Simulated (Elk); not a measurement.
# Collinear magnetic orders of SrMn2P2 with Elk, part 3 of 3

Does SrMn2P2 prefer parallel or opposed moments, or none?

Elk 11.2.3 (patched build); PBE; all-electron APW+lo, Dirac cores, scalar-relativistic bands.

So far, largest spin moment in the muffin-tin sphere (μB): step 2 (run 1 (ferro ++)) 2.06; step 3 (order 2, typed as antiferro +-) 2.66.

## (6) Orbital moments

Level of this step: PBE; all-electron APW+lo, Dirac cores, scalar-relativistic bands with second-variational spin-orbit coupling (Elk).

Orbital moments arise only with spin–orbit coupling, and measured moments hold them.

The run goes on from the saved lowest state, with the moments along the z axis of the cell.

Contents of elk.in:

```
tasks
  1
  15

xctype
  20

reducebf
  0.5

epsengy
  1e-05

maxscl
  100

rgkmax
  7.0

nempty
  12

swidth
  0.003

lmaxi
  3

spinpol
  .true.

spinorb
  .true.

cmagz
  .true.

sppath
  './'

avec
  7.27870795991 0.00000000000 0.00000000000
  -3.63935397995 6.30354600004 0.00000000000
  0.00000000000 0.00000000000 13.46571026337

atoms
  3
  'Sr.in'
  1
  0.0000000000 0.0000000000 0.0000000000   0.000000 0.000000 0.000000
  'Mn.in'
  2
  0.6666666700 0.3333333300 0.3877740000   0.000000 0.000000 -0.000175
  0.3333333300 0.6666666700 0.6122260000   0.000000 0.000000 0.000175
  'P.in'
  2
  0.6666666700 0.3333333300 0.7059410000   0.000000 0.000000 0.000000
  0.3333333300 0.6666666700 0.2940590000   0.000000 0.000000 0.000000

ngridk
  8 8 4
```

Started as:

```console
$ OMP_NUM_THREADS=2 elk
```

Numbers of over 12 decimals in the logs are rounded to 6 here.

The log of the run:

```text
Warning(gndstate): core states of species 3 leak from the muffin-tin :   0.8808358383E-03
Warning(chksvso): spin-orbit splittings by the second variation are low [figures from our tests cut]: local-orbitals by j (lorbdm 7 and 8, zora) mend levels alone

--- INFO.OUT ---
┌─────────────────────────┐
│ Elk code version 11.2.3 │
└─────────────────────────┘

All units are atomic (Hartree, Bohr, etc.)

┌──────────────────────────────────────────┐
│ Ground-state run resuming from STATE.OUT │
└──────────────────────────────────────────┘

Lattice vectors :
   7.278707960       0.000000000       0.000000000
  -3.639353980       6.303546000       0.000000000
   0.000000000       0.000000000       13.46571026

Species : 1 (Sr)
 parameters loaded from : Sr.in
 name : strontium
 nuclear charge    :   -38.00000000
 electronic charge :    38.00000000
 atomic mass :    159721.4892
 muffin-tin radius :    2.600000000
 number of radial points in muffin-tin :   1193
 inner part over the whole radius :   0.9909106339E-02
 number on inner part of muffin-tin    :    847
 approximate nuclear radius :   0.8067967193E-04
 number of mesh points to nuclear radius :    415
 atomic positions (lattice), magnetic fields (Cartesian) :
  1 :   0.00000000  0.00000000  0.00000000    0.00000000  0.00000000  0.00000000

Species : 2 (Mn)
 parameters loaded from : Mn.in
 name : manganese
 nuclear charge    :   -25.00000000
 electronic charge :    25.00000000
 atomic mass :    100145.9370
 muffin-tin radius :    2.209223289
 number of radial points in muffin-tin :    993
 inner part over the whole radius :   0.9885921301E-02
 number on inner part of muffin-tin    :    698
 approximate nuclear radius :   0.7074591925E-04
 number of mesh points to nuclear radius :    332
 atomic positions (lattice), magnetic fields (Cartesian) :
  1 :   0.66666667  0.33333333  0.38777400    0.00000000  0.00000000  0.00000000
  2 :   0.33333333  0.66666667  0.61222600    0.00000000  0.00000000  0.00000000

Species : 3 (P)
 parameters loaded from : P.in
 name : phosphorus
 nuclear charge    :   -15.00000000
 electronic charge :    15.00000000
 atomic mass :    56461.71230
 muffin-tin radius :    2.025121348
 number of radial points in muffin-tin :    793
 inner part over the whole radius :   0.9854957698E-02
 number on inner part of muffin-tin    :    552
 approximate nuclear radius :   0.6081821256E-04
 number of mesh points to nuclear radius :    250
 atomic positions (lattice), magnetic fields (Cartesian) :
  1 :   0.66666667  0.33333333  0.70594100    0.00000000  0.00000000  0.00000000
  2 :   0.33333333  0.66666667  0.29405900    0.00000000  0.00000000  0.00000000

Total number of atoms per unit cell :    5
Total muffin-tin volume :    233.5312778
 ratio of muffin-tin to unit cell volume :   0.3779867435

Spin treatment :
 spin-polarised
 spin-orbit coupling
 global magnetic field (Cartesian) :    0.000000000       0.000000000       0.000000000
 collinear magnetisation in z-direction

Number of Bravais lattice symmetries :   24
Number of crystal symmetries         :    6
Crystal has no inversion symmetry
Complex Hermitian eigensolver will be used

k-point grid :      8     8     4
k-point offset :    0.000000000       0.000000000       0.000000000
k-point set is reduced with full crystal symmetry group
Total number of k-points :       52

Muffin-tin radius times maximum |G+k| :    7.000000000
 using average radius
Maximum |G+k| for APW functions       :    3.162072684
Maximum (1/2)|G+k|²                   :    4.999351829
Maximum |G| for potential and density :    12.00000000
Constant for pseudocharge density :    8
 order of it for each species :   15  15  15
 order of it for pair densities of each species (exact exchange by exxq0 0: 15) :   13  10   7
Radial integration step length :    1

G-vector grid sizes :     28    28    54
Number of G-vectors :    17979

Maximum angular momentum used for
 APW functions            :    8
 outer part of muffin-tin :    6
 inner part of muffin-tin :    3

Number of empty states         :     60
Total number of valence states :    172
Total number of core states    :     68

Third-order local-orbitals added for an l without core states : T
Total number of local-orbitals :     64

Exchange-correlation functional :     20     0     0
 Perdew-Burke-Ernzerhof, Phys. Rev. Lett. 77, 3865 (1996)
 gradient requirement :    1
 generalised gradient approximation (GGA)

Smearing type :    3
 Fermi-Dirac
Smearing width :   0.3000000000E-02
Effective electronic temperature (K) :    947.3250744

Mixing type :    3
 Broyden mixing, J. Phys. A: Math. Gen. 17, L317 (1984)

Potential read in from STATE.OUT

┌──────────────────────────────┐
│ Self-consistent loop started │
└──────────────────────────────┘

[... earlier loops left out ...]

┌──────────────────┐
│ Loop number : 15 │
└──────────────────┘

Energies :
 Fermi                       :     0.279902
 sum of occupied eigenvalues :     -3593.5752123393
 electron kinetic            :      6308.4896117568
 core electron kinetic       :      6005.4293723677
 Coulomb                     :     -12233.487253489
 Coulomb potential           :     -9569.0076976965
 nuclear-nuclear             :     -836.49162167541
 electron-nuclear            :     -13244.588935017
 Hartree                     :      1847.5933032030
 Madelung                    :     -7448.9834046411
 xc potential                :     -332.77896122625
 xc effective B-field        :    -0.278165
 external B-field            :      0.000000
 exchange                    :     -251.09331459712
 correlation                 :     -5.375576
 electron entropic           :    -0.29526067609720E-02
 total energy                :     -6181.4694845703
 (external B-field energy excluded from total)

Density of states at Fermi energy :    102.9657448
 (states/Hartree/unit cell)

Estimated indirect band gap :   0.7524708400E-03
 from k-point 14 to k-point 12
Estimated direct band gap   :   0.1339370082E-01
 at k-point 3

Charges :
 core                        :    68.00000000
 valence                     :    50.00000000
 interstitial                :    9.016812991
 muffin-tins (core leakage)
  species : 1 (Sr)
   atom 1                    :    36.04584006     (  0.2854907166E-04)
  species : 2 (Mn)
   atom 1                    :    23.51709071     ( -0.2199030451E-06)
   atom 2                    :    23.51709071     ( -0.2199030451E-06)
  species : 3 (P)
   atom 1                    :    12.95158276     (  0.8808358383E-03)
   atom 2                    :    12.95158276     (  0.8808358383E-03)
 total in muffin-tins        :    108.9831870
 total calculated charge     :    117.9979350
 total charge                :    118.0000000
 error                       :   0.2065008061E-02

Moments :
 interstitial                :  -0.1391128442E-14
 muffin-tins
  species : 1 (Sr)
   atom 1                    :   0.8251074777E-22
  species : 2 (Mn)
   atom 1                    :    2.655689941
   atom 2                    :   -2.655689941
  species : 3 (P)
   atom 1                    :   0.2800552670E-01
   atom 2                    :  -0.2800552670E-01
 total in muffin-tins        :  -0.1335737077E-14
 total moment                :  -0.2726865518E-14

┌──────────────────────────────┐
│ Self-consistent loop stopped │
└──────────────────────────────┘

Warning : core states of species 3 leak from the muffin-tin :   0.8808358383E-03

Wrote STATE.OUT
```

Wall time 11 min (2 threads of Arm Neoverse V2, shared host); peak memory 0.31 GiB.

Spin moment in the muffin-tin sphere by atom:

```tsv
atom	spin moment in the muffin-tin sphere (μB)
Sr1	0.00
Mn2	2.66
Mn3	-2.66
P4	0.03
P5	-0.03
```

This step gave:

```yaml
density_of_states_at_the_fermi_level: 3.784 states/eV/cell
moment_between_the_spheres: 0 μB
magnetization: 0 μB
final_state: antiferromagnetic
```

Orbital moment <L> in the sphere by atom:

```tsv
atom	x (μB)	y (μB)	z (μB)	size
Sr1	0.0000	0.0000	0.0000	0.0000
Mn2	0.0000	0.0000	0.0233	0.0233
Mn3	0.0000	0.0000	-0.0233	0.0233
P4	0.0000	0.0000	-0.0003	0.0003
P5	0.0000	0.0000	0.0003	0.0003
```

## (7) What came out

| Quantity | Value |
| --- | --- |
| lowest state found | antiferromagnetic (typed antiferro +-) |
| largest site moment | 2.66 μB |
| next state | ferromagnetic, 59.3 meV a seeded atom higher |
| energy gained by spin polarisation | 276 meV a seeded atom |
| with spin–orbit coupling: largest spin moment and its orbital moment | 2.66 and 0.0233 μB |

**Reading.** The lowest state found is antiferromagnetic, reached from the start antiferro +-, with moments up to 2.66 μB. The next state costs 59 meV a seeded atom. The orbital moment is almost quenched. This is the lowest of 3 finished starts, no proof of the ground state.

[Logs and program files are shortened in this print: banners, set-up blocks, solver, clock and traceback lines can be left out without a mark of their own.]

[Logs are printed without paths, hosts, clocks, repeated set-up lines and the standing remarks that a program may print on its own settings, such as how far it seeks lower states.]

[Hosts, paths, dates, database ids (printed as entryN), source tags and the programs' standing remarks are cut or masked in the printed files.]

[Where a cell is said to come from a database of computed structures, the database is the Materials Project.]
